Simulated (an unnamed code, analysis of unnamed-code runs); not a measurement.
# Migration in SnO2 (P4_2/mnm): V_O hop (2.9 Å), charge +2

Aim: the barrier of one jump in SnO2 (P4_2/mnm) at charge +2: V_O hop (2.9 Å). The model is a cell of 72 host atoms with 1 O taken out; O is the atom that moves.

Main program and level: unnamed code; plane-wave PAW DFT, PBEsol; nudged elastic band between two relaxed defect structures at fixed charge in a uniform background; PAW set soft_1.

## Step 1: Starting point

The cell holds 71 atoms: 24 Sn and 47 O. Cell: a = 9.536 Å, b = 9.536 Å, c = 9.636 Å, α = 90.0°, β = 90.0°, γ = 90.0°. It derives from SnO2 (space group P4_2/mnm). Nearest the centre at fractional (0.375, 0.472, 0.417): O12 at 1.46 Å, Sn61 at 1.46 Å, O44 at 2.36 Å, Sn7 at 2.56 Å, O22 at 2.70 Å, O18 at 2.70 Å, Sn67 at 2.70 Å, O28 at 2.85 Å. The cell carries charge +2.

The cell's shortest repeat is 9.5 Å.

## Step 2: Relaxation of the start point, charge +2

The ends come first: from an unrelaxed start the top is counted from too high an energy, and the barrier comes out too low. Small random displacements break the symmetry of the ideal sites, so that the defect can distort if it gains by it. The charge of +2 is set by the electron count, and a uniform background keeps the cell neutral.

Contents of qp2.start/input.yaml:

```yaml
crystal:
  lattice:
    - [9.53562392, 0.0, 0.0]
    - [0.0, 9.53562392, 0.0]
    - [0.0, 0.0, 9.63570775]
  atoms:
    - { symbol: Sn, position: [0.25, 0.25, 0.16666667] }
    - { symbol: Sn, position: [0.0, 0.0, 0.0] }
    - { symbol: O, position: [0.09686392, 0.40313608, 0.16666667] }
    - { symbol: O, position: [0.40313608, 0.09686392, 0.16666667] }
    - { symbol: O, position: [0.15313608, 0.15313608, 0.0] }
    - { symbol: O, position: [0.34686392, 0.34686392, 0.0] }
    - { symbol: Sn, position: [0.25, 0.25, 0.5] }
    - { symbol: Sn, position: [0.0, 0.0, 0.33333333] }
    - { symbol: O, position: [0.09686392, 0.40313608, 0.5] }
    - { symbol: O, position: [0.40313608, 0.09686392, 0.5] }
    - { symbol: O, position: [0.15313608, 0.15313608, 0.33333333] }
    - { symbol: O, position: [0.34686392, 0.34686392, 0.33333333] }
    - { symbol: Sn, position: [0.25, 0.25, 0.83333333] }
    - { symbol: Sn, position: [0.0, 0.0, 0.66666667] }
    - { symbol: O, position: [0.09686392, 0.40313608, 0.83333333] }
    - { symbol: O, position: [0.40313608, 0.09686392, 0.83333333] }
    - { symbol: O, position: [0.15313608, 0.15313608, 0.66666667] }
    - { symbol: O, position: [0.34686392, 0.34686392, 0.66666667] }
    - { symbol: Sn, position: [0.25, 0.75, 0.16666667] }
    - { symbol: Sn, position: [0.0, 0.5, 0.0] }
    - { symbol: O, position: [0.09686392, 0.90313608, 0.16666667] }
    - { symbol: O, position: [0.40313608, 0.59686392, 0.16666667] }
    - { symbol: O, position: [0.15313608, 0.65313608, 0.0] }
    - { symbol: O, position: [0.34686392, 0.84686392, 0.0] }
    - { symbol: Sn, position: [0.25, 0.75, 0.5] }
    - { symbol: Sn, position: [0.0, 0.5, 0.33333333] }
    - { symbol: O, position: [0.09686392, 0.90313608, 0.5] }
    - { symbol: O, position: [0.15313608, 0.65313608, 0.33333333] }
    - { symbol: O, position: [0.34686392, 0.84686392, 0.33333333] }
    - { symbol: Sn, position: [0.25, 0.75, 0.83333333] }
    - { symbol: Sn, position: [0.0, 0.5, 0.66666667] }
    - { symbol: O, position: [0.09686392, 0.90313608, 0.83333333] }
    - { symbol: O, position: [0.40313608, 0.59686392, 0.83333333] }
    - { symbol: O, position: [0.15313608, 0.65313608, 0.66666667] }
    - { symbol: O, position: [0.34686392, 0.84686392, 0.66666667] }
    - { symbol: Sn, position: [0.75, 0.25, 0.16666667] }
    - { symbol: Sn, position: [0.5, 0.0, 0.0] }
    - { symbol: O, position: [0.59686392, 0.40313608, 0.16666667] }
    - { symbol: O, position: [0.90313608, 0.09686392, 0.16666667] }
    - { symbol: O, position: [0.65313608, 0.15313608, 0.0] }
    - { symbol: O, position: [0.84686392, 0.34686392, 0.0] }
    - { symbol: Sn, position: [0.75, 0.25, 0.5] }
    - { symbol: Sn, position: [0.5, 0.0, 0.33333333] }
    - { symbol: O, position: [0.59686392, 0.40313608, 0.5] }
    - { symbol: O, position: [0.90313608, 0.09686392, 0.5] }
    - { symbol: O, position: [0.65313608, 0.15313608, 0.33333333] }
    - { symbol: O, position: [0.84686392, 0.34686392, 0.33333333] }
    - { symbol: Sn, position: [0.75, 0.25, 0.83333333] }
    - { symbol: Sn, position: [0.5, 0.0, 0.66666667] }
    - { symbol: O, position: [0.59686392, 0.40313608, 0.83333333] }
    - { symbol: O, position: [0.90313608, 0.09686392, 0.83333333] }
    - { symbol: O, position: [0.65313608, 0.15313608, 0.66666667] }
    - { symbol: O, position: [0.84686392, 0.34686392, 0.66666667] }
    - { symbol: Sn, position: [0.75, 0.75, 0.16666667] }
    - { symbol: Sn, position: [0.5, 0.5, 0.0] }
    - { symbol: O, position: [0.59686392, 0.90313608, 0.16666667] }
    - { symbol: O, position: [0.90313608, 0.59686392, 0.16666667] }
    - { symbol: O, position: [0.65313608, 0.65313608, 0.0] }
    - { symbol: O, position: [0.84686392, 0.84686392, 0.0] }
    - { symbol: Sn, position: [0.75, 0.75, 0.5] }
    - { symbol: Sn, position: [0.5, 0.5, 0.33333333] }
    - { symbol: O, position: [0.59686392, 0.90313608, 0.5] }
    - { symbol: O, position: [0.90313608, 0.59686392, 0.5] }
    - { symbol: O, position: [0.65313608, 0.65313608, 0.33333333] }
    - { symbol: O, position: [0.84686392, 0.84686392, 0.33333333] }
    - { symbol: Sn, position: [0.75, 0.75, 0.83333333] }
    - { symbol: Sn, position: [0.5, 0.5, 0.66666667] }
    - { symbol: O, position: [0.59686392, 0.90313608, 0.83333333] }
    - { symbol: O, position: [0.90313608, 0.59686392, 0.83333333] }
    - { symbol: O, position: [0.65313608, 0.65313608, 0.66666667] }
    - { symbol: O, position: [0.84686392, 0.84686392, 0.66666667] }
total_charge: 2
basis:
  ecutwfc: 420
  xc_grid: 2
hamiltonian:
  xc: pbesol
  pseudopotentials: { kind: paw, paw: { folder: soft_1 }, xc_functional: pbe }
kpoints:
  mp_grid: { grid: [1, 1, 1], shift: [0.25, 0.25, 0.25] }
scf:
  occupations: { method: fixed }
  max_iter: 150
output:
  forces: true
relax:
  f_tol: 0.02
  max_steps: 70
  random_displacement: { amplitude: 0.03, seed: 206 }
```

Command:

```console
dft run input.yaml --threads 4 --pin off --max-ram 8478MiB --backend cpu --events-out ev --progress --plain --runs-dir out
```

Numbers of over 12 decimals in the logs are rounded to 6 here.

Output:

```text
[... repeated set-up lines and file paths are left out, and long positions are rounded to six places ...]
The last accepted step is kept in <dir> (removed where the run ends without a failure and the disk answers)
Engine: dft, aarch64-unknown-linux-gnu
Pseudopotentials: kind: paw
Pseudopotential: Sn, paw, valence charge 14, recommended cutoff 420 eV (normal), soft_1/Sn.paw
Pseudopotential: O, paw, valence charge 6, recommended cutoff 420 eV (normal), soft_1/O.paw
Functional definition: PBEsol
  exchange = pbesol_x
  correlation = pbesol_c
Crystal: 71 atoms, lattice volume = 876.157 Å³
Basis set: ecut = 420 eV, 17081 PW (Γ), exchange–correlation on 128×128×144 points (8 copies of the dense FFT grid, shifted against one another)
Bands: 379, of which v1, the nominal top of the filled ones, is band 308 counted from 1 (307 counted from 0)
Symmetry: 1 space group operations
k-points: 1
Non-local potential: Sn, projectors of the file, l = 0: 2, l = 1: 2, l = 2: 2, l = 3: 1
Non-local potential: O, projectors of the file, l = 0: 2, l = 1: 2, l = 2: 1
PAW form: soft (Blöchl's): semilocal exchange-correlation on the pseudo side does not see the compensation charge
PAW frozen core: Sn, regenerated for the run's functional, and the local potential with it (the file was generated under x = pbe(κ = 0.804, μ = 0.219515), c = pbe(β = 0.066725))
PAW frozen core: O, regenerated for the run's functional, and the local potential with it (the file was generated under x = pbe(κ = 0.804, μ = 0.219515), c = pbe(β = 0.066725))
PAW one-centre angular grid: Sn, 590 points (default); XC on 64 Gauss nodes
PAW one-centre angular grid: O, 110 points (default); XC on 64 Gauss nodes
Initial density: superposition of atomic densities (chi_scale 0.1, normalization cell, long waves kept (reshape's long-wave potential 0.26 eV rms))
Initial wavefunctions: pseudopotential atomic-orbital guess
Functional: x = pbesol(κ = 0.804, μ = 0.123457), c = pbesol(β = 0.046)
SCF iter   1: F=—  HF=-169184.623358 eV  |F-HF|=—  |Δ(HF+E_count)|=         —  Δρ=7.29e-2  dr2=3.59e1  ethr=3.10e-3  ⟨swp⟩=4.0  Hψ=1220  notcnv=0  defer=68
preconditioner: auto → Resta (q_TF=auto, 2.573 Å⁻¹)  ε∞=3.5  [insulator: Δε(μ)=1.190 eV  Ē_g=19.761 eV  n_scr=250 (ndim 8)  ℏωp=31.1 eV  f_vac=0.000  ε∞_Penn≈3.5]
SCF iter   2: F=—  HF=-169176.673447 eV  |F-HF|=—  |Δ(HF+E_count)|=    7.95e0  Δρ=3.60e-2  dr2=6.21e0  ethr=3.10e-3  ⟨swp⟩=3.0  Hψ=723  notcnv=0  defer=67
SCF iter   3: F=—  HF=-169175.504129 eV  |F-HF|=—  |Δ(HF+E_count)|=    1.17e0  Δρ=1.15e-2  dr2=1.15e0  ethr=1.01e-3  ⟨swp⟩=2.0  Hψ=611  notcnv=0  defer=68
SCF iter   4: F=—  HF=-169175.354611 eV  |F-HF|=—  |Δ(HF+E_count)|=   1.50e-1  Δρ=3.79e-3  dr2=1.27e-1  ethr=1.87e-4  ⟨swp⟩=2.0  Hψ=492  notcnv=0  defer=68
SCF iter   5: F=—  HF=-169175.366141 eV  |F-HF|=—  |Δ(HF+E_count)|=   1.15e-2  Δρ=2.51e-3  dr2=5.17e-2  ethr=2.06e-5  ⟨swp⟩=3.0  Hψ=723  notcnv=0  defer=69
SCF iter   6: F=—  HF=-169175.363517 eV  |F-HF|=—  |Δ(HF+E_count)|=   2.62e-3  Δρ=6.86e-4  dr2=3.93e-3  ethr=8.39e-6  ⟨swp⟩=2.0  Hψ=455  notcnv=0  defer=69
SCF iter   7: F=—  HF=-169175.366659 eV  |F-HF|=—  |Δ(HF+E_count)|=   3.14e-3  Δρ=4.69e-4  dr2=1.73e-3  ethr=6.38e-7  ⟨swp⟩=2.0  Hψ=502  notcnv=0  defer=69
SCF iter   8: F=—  HF=-169175.366535 eV  |F-HF|=—  |Δ(HF+E_count)|=   1.24e-4  Δρ=8.58e-5  dr2=6.78e-5  ethr=2.81e-7  ⟨swp⟩=2.0  Hψ=491  notcnv=0  defer=69
SCF iter   9: F=—  HF=-169175.366559 eV  |F-HF|=—  |Δ(HF+E_count)|=   2.37e-5  Δρ=4.13e-5  dr2=1.30e-5  ethr=1.10e-8  ⟨swp⟩=2.0  Hψ=604  notcnv=0  defer=69
SCF iter  10: F=-169175.366562 eV  HF=-169175.366566 eV  |F-HF|=3.85e-6  |Δ(HF+E_count)|=   7.65e-6  Δρ=2.78e-5  dr2=6.05e-6  ethr=1.62e-9  ⟨swp⟩=4.0  Hψ=1138  notcnv=0
SCF 1 converged in 10 iterations: F = -169175.366562 eV  dr2 = 6.05e-6
  greatest PAW one-centre occupation: 0.997 electrons in one spin orbital (limit 2), on the Sn atom at site 7 (counted from 0), in its partial waves of l = 2
relax step   1: F+E_penalty+E_count = -169175.36656231 eV  Δ(F+E_penalty+E_count) = +0.000e0 eV  max|allowed force component| = 2.541e0 eV/Å  Δτ_max = 0.0000 Å  (10 SCF iters, dr2 threshold 1.00e-5 eV, accepted)
[... the SCF cycles and remarks between the steps are left out from here to the last step ...]
relax step   2: F+E_penalty+E_count = -169177.15814614 eV  Δ(F+E_penalty+E_count) = -1.792e0 eV  max|allowed force component| = 7.974e-1 eV/Å  Δτ_max = 0.1971 Å  (7 SCF iters, dr2 threshold 1.00e-4 eV, accepted)
relax step   3: F+E_penalty+E_count = -169177.44808352 eV  Δ(F+E_penalty+E_count) = -2.899e-1 eV  max|allowed force component| = 1.293e-1 eV/Å  Δτ_max = 0.0927 Å  (6 SCF iters, dr2 threshold 3.97e-5 eV, accepted)
relax step   4: F+E_penalty+E_count = -169177.45533138 eV  Δ(F+E_penalty+E_count) = -7.248e-3 eV  max|allowed force component| = 8.975e-2 eV/Å  Δτ_max = 0.0318 Å  (7 SCF iters, dr2 threshold 1.04e-6 eV, accepted)
relax step   5: F+E_penalty+E_count = -169177.45913908 eV  Δ(F+E_penalty+E_count) = -3.808e-3 eV  max|allowed force component| = 4.379e-3 eV/Å  Δτ_max = 0.0113 Å  (7 SCF iters, dr2 threshold 5.03e-7 eV, accepted)
iter 1 solved again at ethr=9.64e-12 eV; its pass at ethr=3.10e-3 eV (dr2=5.94e-8 eV) is discarded
SCF iter   1: F=—  HF=-169177.459109 eV  |F-HF|=—  |Δ(HF+E_count)|=         —  Δρ=3.14e-6  dr2=6.12e-8  ethr=9.64e-12  ⟨swp⟩=1.0  Hψ=830  notcnv=0  defer=67
SCF iter   2: F=-169177.459139 eV  HF=-169177.459139 eV  |F-HF|=6.72e-9  |Δ(HF+E_count)|=   3.03e-5  Δρ=1.68e-6  dr2=2.23e-8  ethr=9.64e-12  ⟨swp⟩=4.0  Hψ=1140  notcnv=0
SCF 6 converged in 2 iterations: F = -169177.459139 eV  dr2 = 2.23e-8
relax step   6: F+E_penalty+E_count = -169177.45913909 eV  Δ(F+E_penalty+E_count) = -8.440e-9 eV  max|allowed force component| = 4.392e-3 eV/Å  Δτ_max = 0.0000 Å  (2 SCF iters, accepted)
SCF converged after 2 iterations
Free energy (F): -169177.459139 eV
Harris-Foulkes:  -169177.459139 eV  (|F-HF|=6.72e-9)
Internal energy: -169177.459139 eV  (E = F + TS)
E sigma→0 (E₀):  -169177.459139 eV
Fermi energy:    8.855117 eV
--- Per-component energies (eV) ---
  E_band       = -1683.477038
  E_kinetic    = 11981.557777
  E_local      = -38838.183787  (includes V_loc(G=0)·N_el)
  E_nonlocal   = 6012.848578
  E_hartree    = 17626.321863
  E_xc         = -6271.008302
  E_vxc        = -6145.667959  (∫ρ·V_xc dr)
  E_paw        = -110589.195987  (= ΣΔE_a)
  E_vpaw       = -9946.723369  (= ΣTr[D̂ρ^β])
  E_aug_tail   = 0.045567  (compensation charges beyond the density's cutoff)
  E_ewald      = -49108.339530
  E_core_change = 8.494681  (= ΣΔE_core)
  E_smearing   = -0.000000  (= −TS)
  E_closure    = -0.000000  (closes the sum)
  E_deformation_potential = 34.819676  (in the stress; not in F)
  Σ components = -169177.459139   (vs F -169177.459139, Δ=0.00e0)
--- Forces (eV/Å), atoms counted from 1 ---
  atom   1  Sn     0.00050560     0.00103655    -0.00117808
  atom   2  Sn    -0.00219434     0.00097890     0.00053991
  [... 4 atoms left out ...]
  atom   7  Sn     0.00197218    -0.00063230    -0.00123631
  [... 1 atom left out ...]
  atom   9  O      0.00240645    -0.00119430     0.00078716
  [... 2 atoms left out ...]
  atom  12  O     -0.00336167     0.00064080     0.00004070
  [... 5 atoms left out ...]
  atom  18  O     -0.00172393     0.00049821     0.00133854
  [... 3 atoms left out ...]
  atom  22  O      0.00139876    -0.00012557    -0.00029500
  [... 2 atoms left out ...]
  atom  25  Sn    -0.00162937     0.00100067     0.00024252
  [... 2 atoms left out ...]
  atom  28  O     -0.00024938    -0.00053265    -0.00236211
  [... 15 atoms left out ...]
  atom  44  O      0.00002430    -0.00208684     0.00140619
  [... 16 atoms left out ...]
  atom  61  Sn     0.00076149    -0.00134879     0.00439160
  [... 5 atoms left out ...]
  atom  67  Sn     0.00220367    -0.00111264    -0.00415015
  [... 4 atoms left out ...]
  max |Σ_I F_I| component: 2.82e-5 eV/Å
--- Relaxed structure (6 steps of the walk, 6 accepted, 0 SCFs on fresh bases) ---
  F+E_penalty+E_count = -169177.45913909 eV   max|allowed force component| = 4.392e-3 eV/Å
  atoms:
    - { symbol: Sn, position: [0.248954, 0.250401, 0.165863] }
    - { symbol: Sn, position: [0.005751, -0.005713, -0.000397] }
    [... 4 atoms left out ...]
    - { symbol: Sn, position: [0.249017, 0.249480, 0.499616] }
    [... 1 atom left out ...]
    - { symbol: O, position: [0.093897, 0.400109, 0.499603] }
    [... 2 atoms left out ...]
    - { symbol: O, position: [0.346952, 0.353743, 0.335563] }
    [... 5 atoms left out ...]
    - { symbol: O, position: [0.346906, 0.353911, 0.663623] }
    [... 3 atoms left out ...]
    - { symbol: O, position: [0.405603, 0.594260, 0.168869] }
    [... 2 atoms left out ...]
    - { symbol: Sn, position: [0.233471, 0.766602, 0.499615] }
    [... 2 atoms left out ...]
    - { symbol: O, position: [0.162302, 0.647035, 0.338857] }
    [... 15 atoms left out ...]
    - { symbol: O, position: [0.587732, 0.412471, 0.499606] }
    [... 16 atoms left out ...]
    - { symbol: Sn, position: [0.513323, 0.486647, 0.318464] }
    [... 5 atoms left out ...]
    - { symbol: Sn, position: [0.513387, 0.486728, 0.680754] }
    [... 4 atoms left out ...]
```

It took 92 s on 4 threads of Arm Neoverse V1, shared host; peak memory 1.8 GiB; 5.9 min of CPU time.

Step by step:

```csv
step,energy less that of the first step (eV),largest force component (eV/Å)
1,0.0000,2.5414
2,-1.7916,0.7974
3,-2.0815,0.1293
4,-2.0888,0.0897
5,-2.0926,0.0044
6,-2.0926,0.0044
```

The atoms that moved most (Å, from the sites as typed, ahead of the random displacement, the mean shift of all atoms taken out):

| atom | dx | dy | dz | length |
| --- | --- | --- | --- | --- |
| Sn25 | -0.160 | 0.161 | 0.000 | 0.227 |
| Sn61 | 0.124 | -0.125 | -0.140 | 0.225 |
| Sn67 | 0.125 | -0.124 | 0.139 | 0.225 |
| O44 | -0.090 | 0.091 | 0.000 | 0.128 |
| O29 | 0.058 | -0.087 | 0.057 | 0.119 |
| O35 | 0.057 | -0.086 | -0.057 | 0.118 |
| O27 | -0.082 | 0.084 | 0.000 | 0.118 |
| O34 | 0.086 | -0.056 | -0.057 | 0.117 |

Neighbours of O12 at the end:

| atom | distance (Å) |
| --- | --- |
| Sn61 | 2.037 |
| Sn7 | 2.088 |
| Sn1 | 2.126 |
| O11 | 2.650 |
| O44 | 2.843 |
| O22 | 2.855 |
| O9 | 2.918 |
| O3 | 2.924 |
| O10 | 2.973 |

Read from the output:

* free energy: -169177.4591 eV
* r.m.s. move of the farther half of the atoms: 0.04243 Å
* largest move from the ideal geometry of this structure, a common shift of the far atoms taken out: 0.2282 Å

The relaxation gained 2.093 eV and ended with a largest force component of 0.0044 eV/Å.

(Continued in part 2 of 5.)

[Logs are printed without paths, hosts, clocks, repeated set-up lines and the standing remarks that a program may print on its own settings, such as how far it seeks lower states.]

[Hosts, paths, dates, database ids (printed as entryN), source tags and the programs' standing remarks are cut or masked in the printed files.]
